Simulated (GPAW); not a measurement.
# Ti K ELNES/XANES of TiAg (P4/mmm) from DFT, part 2 of 3

Aim: the dependence of the Ti K near-edge features of TiAg (P4/mmm) on volume.

GPAW 26.7.0; X-ray absorption from dipole matrix elements to empty bands, plane-wave PAW PBE.

So far. Step 2 (The field without a hole): The mesh shows no gap, so the system is treated as a metal and the core electron is put at the Fermi level (neutral cell).

**4. Spectrum with XCH, Ti atom 2**

The holes are 5.8 Å apart. In GPAW the data set carries the hole's charge, so charge=0 means a charged cell and charge=-1 a neutral one. The excited electron is kept in the cell, where it fills the lowest empty states and screens the hole. After the field has converged, empty bands are computed with the density fixed and the dipole matrix elements are summed.

The absorber has 8 Ag at 2.89 Å and 4 Ti at 2.90 Å (cuboctahedral, site symmetry 4/mmm).

xas.py reads:

```python
import numpy as np
from ase import Atoms
from ase.parallel import parprint, paropen
from gpaw import GPAW, PW, FermiDirac, Mixer, MixerDif, setup_paths
from gpaw.test import gen
setup_paths.insert(0, '.')
gen('Ti', name='fch1s', xcname='PBE', corehole=(1, 0, 1), write_xml=True)
from gpaw.mpi import world
world.barrier()

atoms = Atoms('Ag4Ti4',
    cell=[[2.902, 2.902, 4.077],
     [-2.902, 2.902, -4.077],
     [-2.902, 2.902, 4.077]],
    scaled_positions=[[0, 0, 0],
     [0.5, 0.5, 0],
     [0, 0.5, 0.5],
     [0.5, 0, 0.5],
     [0.5, 0, 0],
     [0, 0.5, 0],
     [0.5, 0.5, 0.5],
     [0, 0, 0.5]],
    pbc=True)
atoms.calc = calc = GPAW(legacy_gpaw=True, mode=PW(430), xc='PBE', setups={4: 'fch1s'},
    kpts={'size': (6, 6, 6), 'gamma': True}, occupations=FermiDirac(0.1),
    charge=-1, mixer=Mixer(0.1, 5, 50), maxiter=150,
    convergence={'density': 0.0001}, txt='scf.txt')
energy = atoms.get_potential_energy() + calc.get_reference_energy()
ef = calc.get_fermi_level()
out = dict(energy=energy, fermi=ef, forces=atoms.get_forces().tolist())
parprint(f'all-electron energy {energy:.4f} eV, Fermi level {ef:.4f} eV')
ev = np.array([[calc.get_eigenvalues(k, s) for k in range(len(calc.get_ibz_k_points()))] for s in range(calc.get_number_of_spins())])
out['homo'], out['lumo'], out['counts'] = ev[ev < ef].max(), ev[ev > ef].min(), sorted(set((ev < ef).sum((0, 2)).tolist()))
out['filled'] = (ev[:, 0] < ef).sum(1).tolist()

from ase.units import Ha
from gpaw.xas import dipole_matrix_elements
nb = int(calc.get_number_of_electrons() / 2) + 105
top, nb = nb, nb + 8 + nb // 12
nscf = calc.fixed_density(kpts={'size': (6, 6, 6), 'gamma': True}, nbands=nb,
    convergence={'bands': top, 'eigenstates': 1e-5}, maxiter=60, txt='nscf.txt')
cell = atoms.cell.array
ops = [cell.T @ U.T @ np.linalg.inv(cell.T) for U in nscf.wfs.kd.symmetry.op_scc]
E = np.arange(-6, 34, 0.1)
fwhm = np.interp(E, [4, 25], [0.94, 3.5])
Y, X, zero, highest = 0, 0, 1e9, 1e9
for spin in range(nscf.get_number_of_spins()):
    wfs = nscf.wfs
    A = dipole_matrix_elements(wfs.setups[4])
    eps = np.zeros((wfs.kd.nibzkpts, nb))
    d = np.zeros((3, A.shape[1], wfs.kd.nibzkpts, nb), complex)
    for kpt in wfs.kpt_u:
        if kpt.s == spin and 4 in kpt.P_ani:
            eps[kpt.k] = kpt.eps_n * Ha
            d[:, :, kpt.k] = (kpt.weight * wfs.nspins / 2) ** 0.5 * np.inner(A, kpt.P_ani[4])
    world.sum(eps)
    world.sum(d)
    T = np.einsum('amkn,bmkn->abkn', d, d.conj()).real
    T = sum(np.einsum('ai,ijkn,bj->abkn', R, T, R) for R in ops) / len(ops)
    empty = eps > ef
    zero, highest = min(zero, eps[empty].min()), min(highest, eps[:, top - 1].min())
    lines = [(eps, T, empty)] if spin == 0 else lines + [(eps, T, empty)]
for eps, T, empty in lines:
    f = np.einsum('aakn->akn', T).reshape(3, -1)
    x = eps.ravel() - zero
    w = np.interp(x, E, fwhm) / 2.35482
    g = np.exp(-0.5 * ((E[:, None] - x) / w) ** 2) / (w * (2 * np.pi) ** 0.5)
    Y = Y + (f * empty.ravel()) @ g.T
    X = X + (f * ~empty.ravel()) @ g.T
out.update(E=E.round(2).tolist(), xas=Y.tolist(), xes=X.tolist(), zero=zero, valid=highest - zero, nk=len(eps), nb=nb)
for i in range(0, len(E), 10):
    parprint(f'{E[i]:7.2f}', *(f'{v:10.3e}' for v in Y[:, i]))
import json
with paropen('out.json', 'w') as f:
    json.dump(out, f)
```

On the command line:

```
$ OMP_NUM_THREADS=1 mpirun -n 2 gpaw python xas.py
```

Numbers of over 12 decimals in the logs are rounded to 6 here.

Output:

```text
Input parameters:
  charge: -1
  convergence: {density: 0.0001}
  kpts: {gamma: True,
         size: (6, 6, 6)}
  maxiter: 150
  mixer: {backend: pulay,
          beta: 0.1,
          method: separate,
          nmaxold: 5,
          weight: 50}
  mode: {ecut: 430.0,
         name: pw}
  occupations: {fixmagmom: False,
                name: fermi-dirac,
                width: 0.1}
  setups: {4: fch1s}
  xc: PBE

Initialize ...

[... PAW data sets ...]

Reference energy: -666291.774696  # eV

Spin-paired calculation

[... convergence settings ...]
Symmetries present (total): 4
  [... symmetry matrices ...]

216 k-points: 6 x 6 x 6 Monkhorst-Pack grid + [1/12,1/12,1/12]
68 k-points in the irreducible part of the Brillouin zone
       k-points in crystal coordinates                weights
   0:     0.00000000    0.00000000    0.00000000          1/216
   1:     0.00000000    0.16666667   -0.16666667          2/216
   2:     0.00000000    0.16666667    0.00000000          4/216
   3:     0.00000000    0.16666667    0.16666667          2/216
   4:     0.00000000    0.33333333   -0.33333333          2/216
   5:     0.00000000    0.33333333   -0.16666667          4/216
   6:     0.00000000    0.33333333    0.00000000          4/216
   7:     0.00000000    0.33333333    0.16666667          4/216
   8:     0.00000000    0.33333333    0.33333333          2/216
   9:     0.00000000    0.50000000    0.00000000          2/216
          ...
  67:     0.50000000    0.50000000    0.50000000          1/216

Wave functions: Plane wave expansion
  Cutoff energy: 430.000 eV
  Number of coefficients (min, max): 2733, 2796
  Pulay-stress correction: 0.000000 eV/Ang^3 (de/decut=0.000000)
  Using FFTW library
  Wavefunction extrapolation:
    Improved wavefunction reuse through dual PAW basis

Occupation numbers: Fermi-Dirac:
  width: 0.1000  # eV

Eigensolver
   Davidson(niter=2)

Densities:
  Coarse grid: 28*28*28 grid
  Fine grid: 56*56*56 grid
  Total Charge: 0.000000

Density mixing:
  Method: separate
  Backend: pulay
  Linear mixing parameter: 0.1
  old densities: 5
  Width of damping distribution: 1.1
  Damping of long wavelength oscillations: 50

[... Hamiltonian set-up ...]
Number of atoms: 8
Number of atomic orbitals: 100
Number of bands in calculation: 75
Number of valence electrons: 117
Bands to converge: occupied

... initialized

Initializing position-dependent things.

Density initialized from atomic densities
Creating initial wave functions:
  75 bands from LCAO basis set

                Ag

             Ti

            Ti     Ti
         Ag     Ag

               Ag

            Ti

Atomic positions and initial magnetic moments

Positions:
   0 Ag     0.000000    0.000000    0.000000    ( 0.0000,  0.0000,  0.0000)
   1 Ag     0.000000    2.902000    0.000000    ( 0.0000,  0.0000,  0.0000)
   2 Ag    -2.902000    2.902000    0.000000    ( 0.0000,  0.0000,  0.0000)
   3 Ag     0.000000    2.902000    4.077000    ( 0.0000,  0.0000,  0.0000)
   4 Ti     1.451000    1.451000    2.038500    ( 0.0000,  0.0000,  0.0000)
   5 Ti    -1.451000    1.451000   -2.038500    ( 0.0000,  0.0000,  0.0000)
   6 Ti    -1.451000    4.353000    2.038500    ( 0.0000,  0.0000,  0.0000)
   7 Ti    -1.451000    1.451000    2.038500    ( 0.0000,  0.0000,  0.0000)

Unit cell:
           periodic     x           y           z      points  spacing
  1. axis:    yes    2.902000    2.902000    4.077000    28     0.1466
  2. axis:    yes   -2.902000    2.902000   -4.077000    28     0.1689
  3. axis:    yes   -2.902000    2.902000    4.077000    28     0.1689

  Lengths:   5.784906   5.784906   5.784906
  Angles:   89.621145  60.218491 119.781509

Effective grid spacing dv^(1/3) = 0.1843

iter:   1   -91.095918
iter:   2   -59.120427   -0.61  -1.14
iter:   3   -51.955695   -1.41  -1.27
iter:   4   -50.745791   -1.55  -1.42
iter:   5   -49.647748   -1.53  -1.50
iter:   6   -49.577018   -2.33  -1.83
iter:   7   -49.876101   -2.47  -1.88
iter:   8   -49.548932   -2.43  -1.79
iter:   9   -49.508006   -2.48  -2.18
iter:  10   -49.499156c  -3.87  -2.67
iter:  11   -49.497873c  -4.33  -2.71
iter:  12   -49.497335c  -4.63  -2.76
iter:  13   -49.496943c  -4.63  -2.81
iter:  14   -49.495737c  -4.42  -2.90
iter:  15   -49.495694c  -5.21  -3.15
iter:  16   -49.495618c  -5.82  -3.24
iter:  17   -49.495371c  -5.53  -3.35
iter:  18   -49.495344c  -6.37  -3.82
iter:  19   -49.495377c  -6.06  -4.13c
iter:  20   -49.495366c  -7.06  -4.44c
iter:  21   -49.495362c  -7.86c -4.50c

Converged after 21 iterations.

Dipole moment: (-0.000000, -0.000000, -0.000000) |e|*Ang

Energy contributions relative to reference atoms: (reference = -666291.774696)

Kinetic:         +6.958883
Potential:      -14.891176
External:        +0.000000
XC:             -42.069915
Entropy (-ST):   -0.405639
Local:           +0.709666
SIC:             +0.000000
--------------------------
Free energy:    -49.698182
Extrapolated:   -49.495362

Showing only first 2 kpts
 Kpt  Band  Eigenvalues  Occupancy
  0    56      8.16237    1.91167
  0    57      8.32046    1.63328
  0    58      8.54199    0.65410
  0    59      8.54199    0.65410

  1    56      8.26604    1.76945
  1    57      8.43429    1.17588
  1    58      8.45246    1.08665
[...]
Fermi level: 8.46983

No gap
No difference between direct/indirect transitions

Forces in eV/Ang:
  0 Ag    0.00000    0.00000    0.00000
  1 Ag    0.00000    0.00000    0.00000
  2 Ag    0.00000    0.00000    0.00000
  3 Ag    0.00000    0.00000    0.00000
  4 Ti   -0.00000   -0.00000    0.00000
  5 Ti    0.00000    0.00000    0.00000
  6 Ti   -0.00000   -0.00000    0.00000
  7 Ti    0.00000    0.00000   -0.00000
Scalar-relativistic atomic PBE calculation for Ti (Titanium, Z=22)
Core hole in 1s state (1s occupation: 1.0)
600 radial gridpoints.
|------------------------------------------------|
|------------------------------------------------|
[... the atom generator's iteration count ...]

Energy contributions:
-------------------------
Kinetic:     +674.447474
XC:           -35.419629
Potential:  -1308.910167
-------------------------
Total:       -669.882321

state      eigenvalue         ekin         rmax
-----------------------------------------------
1s^1.0 :  -188.328446   241.595575        0.045
2s^2.0 :   -22.066272    44.136720        0.261
2p^6.0 :   -19.008306    43.727640        0.209
3s^2.0 :    -2.998602     9.442615        0.829
3p^6.0 :    -2.109826     8.339293        0.841
3d^2.0 :    -0.656112     5.317940        0.856
4s^2.0 :    -0.453889     1.327875        2.530
4p^0.0 :    -0.294989     0.947178        2.971
-----------------------------------------------
(units: Bohr and Hartree)

Generating PAW setup
Kinetic energy of the core from tauc = 595.323382
Cutoffs:
rc(s)=2.400
rc(p)=2.000
rc(d)=2.000
rc(vbar)=1.800
rc(comp)=2.300
rc(nct)=2.400

Kinetic energy of the core states: 592.234858
Charge: 1.0
Core electrons: 9.0
Valence electrons: 12.0
Pseudo-core charge: 0.000000
Shape function alpha=1.890
Pseudo-electron charge 5.313599
state    eigenvalue         norm
--------------------------------
3s(2) :    -2.998602     0.216592
4s(2) :    -0.453889     1.019903
3p(6) :    -2.109826     0.333325
4p(0) :    -0.294989     0.968752
3d(2) :    -0.656112     0.420330
*d    :     0.343888
--------------------------------

Diagonalizing with gridspacing h=0.050

state   all-electron     PAW
-------------------------------
3s:      -2.998602    -2.998884
3p:      -2.109826    -2.110472
3d:      -0.656112    -0.656704
*f:                   -0.028297
-------------------------------
all-electron energy -666341.2701 eV, Fermi level 8.4698 eV
[...]
31.00  3.937e-07  3.937e-07  3.657e-07
  32.00  4.240e-07  4.240e-07  4.062e-07
  33.00  4.514e-07  4.514e-07  4.497e-07
```

Wall time 13 min (2 MPI ranks of Arm Neoverse V1, shared host); peak memory 0.84 GiB; 26 min of CPU time.

The Ti K spectrum, Ti atom 2, excited-electron core hole (neutral cell) (energy from the lowest empty level; intensity scaled to a mean of 1 over the first 20 eV; polarised curves are means over the symmetry-equivalent atoms):

```
E (eV)  isotropic  ε ⊥ c  ε ∥ c
  -2.0       0.00   0.00   0.00
  -1.0       0.01   0.01   0.00
   0.0       0.50   0.63   0.25
   1.0       0.47   0.60   0.20
   2.0       0.58   0.74   0.26
   3.0       0.59   0.50   0.77
   4.0       0.74   0.61   0.99
   5.0       0.54   0.50   0.63
   6.0       0.48   0.46   0.53
   7.0       0.70   0.70   0.72
   8.0       0.86   0.83   0.93
   9.0       1.12   1.08   1.21
  10.0       1.26   1.26   1.28
  11.0       1.43   1.44   1.39
  12.0       1.55   1.50   1.64
  13.0       1.51   1.46   1.61
  14.0       1.31   1.30   1.33
  15.0       1.08   1.09   1.05
  16.0       0.99   1.01   0.97
  17.0       1.16   1.16   1.16
  18.0       1.38   1.36   1.43
  19.0       1.34   1.31   1.40
  20.0       1.08   1.06   1.12
  21.0       0.90   0.89   0.91
  22.0       0.88   0.89   0.85
  23.0       0.88   0.91   0.82
  24.0       0.83   0.86   0.78
  25.0       0.78   0.80   0.75
  26.0       0.76   0.76   0.74
  27.0       0.75   0.76   0.75
  28.0       0.75   0.75   0.75
  29.0       0.75   0.76   0.74
  30.0       0.77   0.79   0.74
  31.0       0.83   0.85   0.79
  32.0       0.91   0.92   0.88
```

Main maxima below 30 eV (height): 0.4 eV (0.65), 3.9 eV (0.74), 12.3 eV (1.56) and 18.4 eV (1.41). A K edge sees empty p states. The weak features of the first eV are p character mixed into the empty d bands; the main 4p edge lies above them.

The total-energy difference is 4983.29 eV. One term is added: -22.82 eV, since the hole is spin-paired here and a spin-polarised one costs that much less in the free atom (computed apart). The photon energy is then 4960.47 eV. The tabulated edge of the element is 4966 eV. The functional leaves an error of a few eV in such absolute values.

**5. Supercell without a hole, the energy reference**

The cell changes for the next run, so it gets a reference energy of its own.

The cell differs from the one that the last finished run ended in (a 5.785 → 5.606 Å, b 5.785 → 5.606 Å, c 5.785 → 5.606 Å).

scf.py reads:

```python
import numpy as np
from ase import Atoms
from ase.parallel import parprint, paropen
from gpaw import GPAW, PW, FermiDirac, Mixer, MixerDif, setup_paths
from gpaw.test import gen
setup_paths.insert(0, '.')
gen('Ti', name='nch1s', xcname='PBE', corehole=(1, 0, 0), write_xml=True)
from gpaw.mpi import world
world.barrier()

atoms = Atoms('Ag4Ti4',
    cell=[[2.81218922, 2.81218922, 3.95082545],
     [-2.81218922, 2.81218922, -3.95082545],
     [-2.81218922, 2.81218922, 3.95082545]],
    scaled_positions=[[0, 0, 0],
     [0.5, 0.5, 0],
     [0, 0.5, 0.5],
     [0.5, 0, 0.5],
     [0.5, 0, 0],
     [0, 0.5, 0],
     [0.5, 0.5, 0.5],
     [0, 0, 0.5]],
    pbc=True)
atoms.calc = calc = GPAW(legacy_gpaw=True, mode=PW(430), xc='PBE', setups={4: 'nch1s'},
    kpts={'size': (6, 6, 6), 'gamma': True}, occupations=FermiDirac(0.1),
    charge=0, mixer=Mixer(0.1, 5, 50), maxiter=150,
    convergence={'density': 0.0001}, txt='scf.txt')
energy = atoms.get_potential_energy() + calc.get_reference_energy()
ef = calc.get_fermi_level()
out = dict(energy=energy, fermi=ef, forces=atoms.get_forces().tolist())
parprint(f'all-electron energy {energy:.4f} eV, Fermi level {ef:.4f} eV')
ev = np.array([[calc.get_eigenvalues(k, s) for k in range(len(calc.get_ibz_k_points()))] for s in range(calc.get_number_of_spins())])
out['homo'], out['lumo'], out['counts'] = ev[ev < ef].max(), ev[ev > ef].min(), sorted(set((ev < ef).sum((0, 2)).tolist()))
out['filled'] = (ev[:, 0] < ef).sum(1).tolist()
import json
with paropen('out.json', 'w') as f:
    json.dump(out, f)
```

On the command line:

```
$ OMP_NUM_THREADS=1 mpirun -n 2 gpaw python scf.py
```

Output:

```text
Input parameters:
  convergence: {density: 0.0001}
  kpts: {gamma: True,
         size: (6, 6, 6)}
  maxiter: 150
  mixer: {backend: pulay,
          beta: 0.1,
          method: separate,
          nmaxold: 5,
          weight: 50}
  mode: {ecut: 430.0,
         name: pw}
  occupations: {fixmagmom: False,
                name: fermi-dirac,
                width: 0.1}
  setups: {4: nch1s}
  xc: PBE

Initialize ...

[...]
4s(2) :    -0.164137     0.992018
3p(6) :    -1.428160     0.433832
4p(0) :    -0.053893     0.982293
3d(2) :    -0.156485     0.588344
*d    :     0.843515
--------------------------------

Diagonalizing with gridspacing h=0.050

state   all-electron     PAW
-------------------------------
3s:      -2.301366    -2.301666
3p:      -1.428160    -1.428851
3d:      -0.156485    -0.156983
*f:                    0.063889
-------------------------------
all-electron energy -671324.0663 eV, Fermi level 9.9032 eV
[key lines of the parts left out:]
Converged after 17 iterations.
Dipole moment: (0.000000, -0.000000, -0.000000) |e|*Ang
Free energy:    -36.881246
Fermi level: 9.90325
```

The job ended after 4.2 min (2 MPI ranks; peak memory 0.4 GiB).

Reference energy: -671324.066 eV with the cores included.

**6. Spectrum with XCH, Ti atom 2**

Shorter bonds are expected to push antibonding states and scattering resonances up, and longer ones down; the cell is scaled to test that.

Changed against the first core-hole run: volume scale from 1 to 0.91.

Edit xas.py of step 4 so:

```diff
@@ -11,5 +11,5 @@
 atoms = Atoms('Ag4Ti4',
-    cell=[[2.902, 2.902, 4.077],
-     [-2.902, 2.902, -4.077],
-     [-2.902, 2.902, 4.077]],
+    cell=[[2.81218922, 2.81218922, 3.95082545],
+     [-2.81218922, 2.81218922, -3.95082545],
+     [-2.81218922, 2.81218922, 3.95082545]],
     scaled_positions=[[0, 0, 0],
@@ -37,5 +37,5 @@
 from gpaw.xas import dipole_matrix_elements
-nb = int(calc.get_number_of_electrons() / 2) + 105
+nb = int(calc.get_number_of_electrons() / 2) + 97
 top, nb = nb, nb + 8 + nb // 12
-nscf = calc.fixed_density(kpts={'size': (6, 6, 6), 'gamma': True}, nbands=nb,
+nscf = calc.fixed_density(kpts={'size': (7, 7, 7), 'gamma': True}, nbands=nb,
     convergence={'bands': top, 'eigenstates': 1e-5}, maxiter=60, txt='nscf.txt')
```

On the command line:

```
$ OMP_NUM_THREADS=1 mpirun -n 2 gpaw python xas.py
```

Output:

```text
Input parameters:
  charge: -1
  convergence: {density: 0.0001}
  kpts: {gamma: True,
         size: (6, 6, 6)}
  maxiter: 150
  mixer: {backend: pulay,
          beta: 0.1,
          method: separate,
          nmaxold: 5,
          weight: 50}
  mode: {ecut: 430.0,
         name: pw}
  occupations: {fixmagmom: False,
                name: fermi-dirac,
                width: 0.1}
  setups: {4: fch1s}
  xc: PBE

[...]
*d    :     0.343888
--------------------------------

Diagonalizing with gridspacing h=0.050

state   all-electron     PAW
-------------------------------
3s:      -2.998602    -2.998884
3p:      -2.109826    -2.110472
3d:      -0.656112    -0.656704
*f:                   -0.028297
-------------------------------
all-electron energy -666341.0080 eV, Fermi level 9.7161 eV
[...]
32.00  3.485e-07  3.485e-07  3.294e-07
  33.00  3.729e-07  3.729e-07  3.430e-07
[key lines of the parts left out:]
Converged after 22 iterations.
Dipole moment: (0.000000, -0.000000, -0.000000) |e|*Ang
Free energy:    -49.413419
Fermi level: 9.71611
```

The job ended after 15 min (2 MPI ranks; peak memory 0.95 GiB; 30 min of CPU time).

```
E (eV)  first run  this run
  -2.0       0.00      0.00
  -1.0       0.01      0.01
   0.0       0.50      0.61
   1.0       0.47      0.52
   2.0       0.58      0.60
   3.0       0.59      0.63
   4.0       0.74      0.72
   5.0       0.54      0.65
   6.0       0.48      0.48
   7.0       0.70      0.57
   8.0       0.86      0.76
   9.0       1.12      0.98
  10.0       1.26      1.20
  11.0       1.43      1.36
  12.0       1.55      1.48
  13.0       1.51      1.57
  14.0       1.31      1.51
  15.0       1.08      1.29
  16.0       0.99      1.06
  17.0       1.16      1.00
  18.0       1.38      1.17
  19.0       1.34      1.37
  20.0       1.08      1.33
  21.0       0.90      1.07
  22.0       0.88      0.85
  23.0       0.88      0.81
  24.0       0.83      0.84
  25.0       0.78      0.84
  26.0       0.76      0.80
  27.0       0.75      0.79
  28.0       0.75      0.79
  29.0       0.75      0.79
  30.0       0.77      0.76
  31.0       0.83      0.74
  32.0       0.91      0.75
```

This run also has another mesh (7×7×7 against 6×6×6), so the 11 % r.m.s. difference can't be laid on the changed setting alone. The highest intensity below 24 eV goes from 12.3 eV (1.56) to 13.2 eV (1.57).

The photon energy of the zero moves by -0.23 eV.

(Part 2 of 3 ends here.)

[Banner, clock and machine lines of the logs are left out without a mark of their own.]

[Logs are printed without paths, hosts, clocks, repeated set-up lines and the standing remarks that a program may print on its own settings, such as how far it seeks lower states.]

[Hosts, paths, dates, database ids (printed as entryN), source tags and the programs' standing remarks are cut or masked in the printed files.]

[Lists of maxima count a maximum above −3 eV only where it reaches 4 % of the highest in the window and stands out from its surroundings by 2 % of it (1.5 % where it reaches 55 %); shoulders and weaker maxima are passed over, and of the rest the first, up to two pre-edge ones and the few strongest are named.]
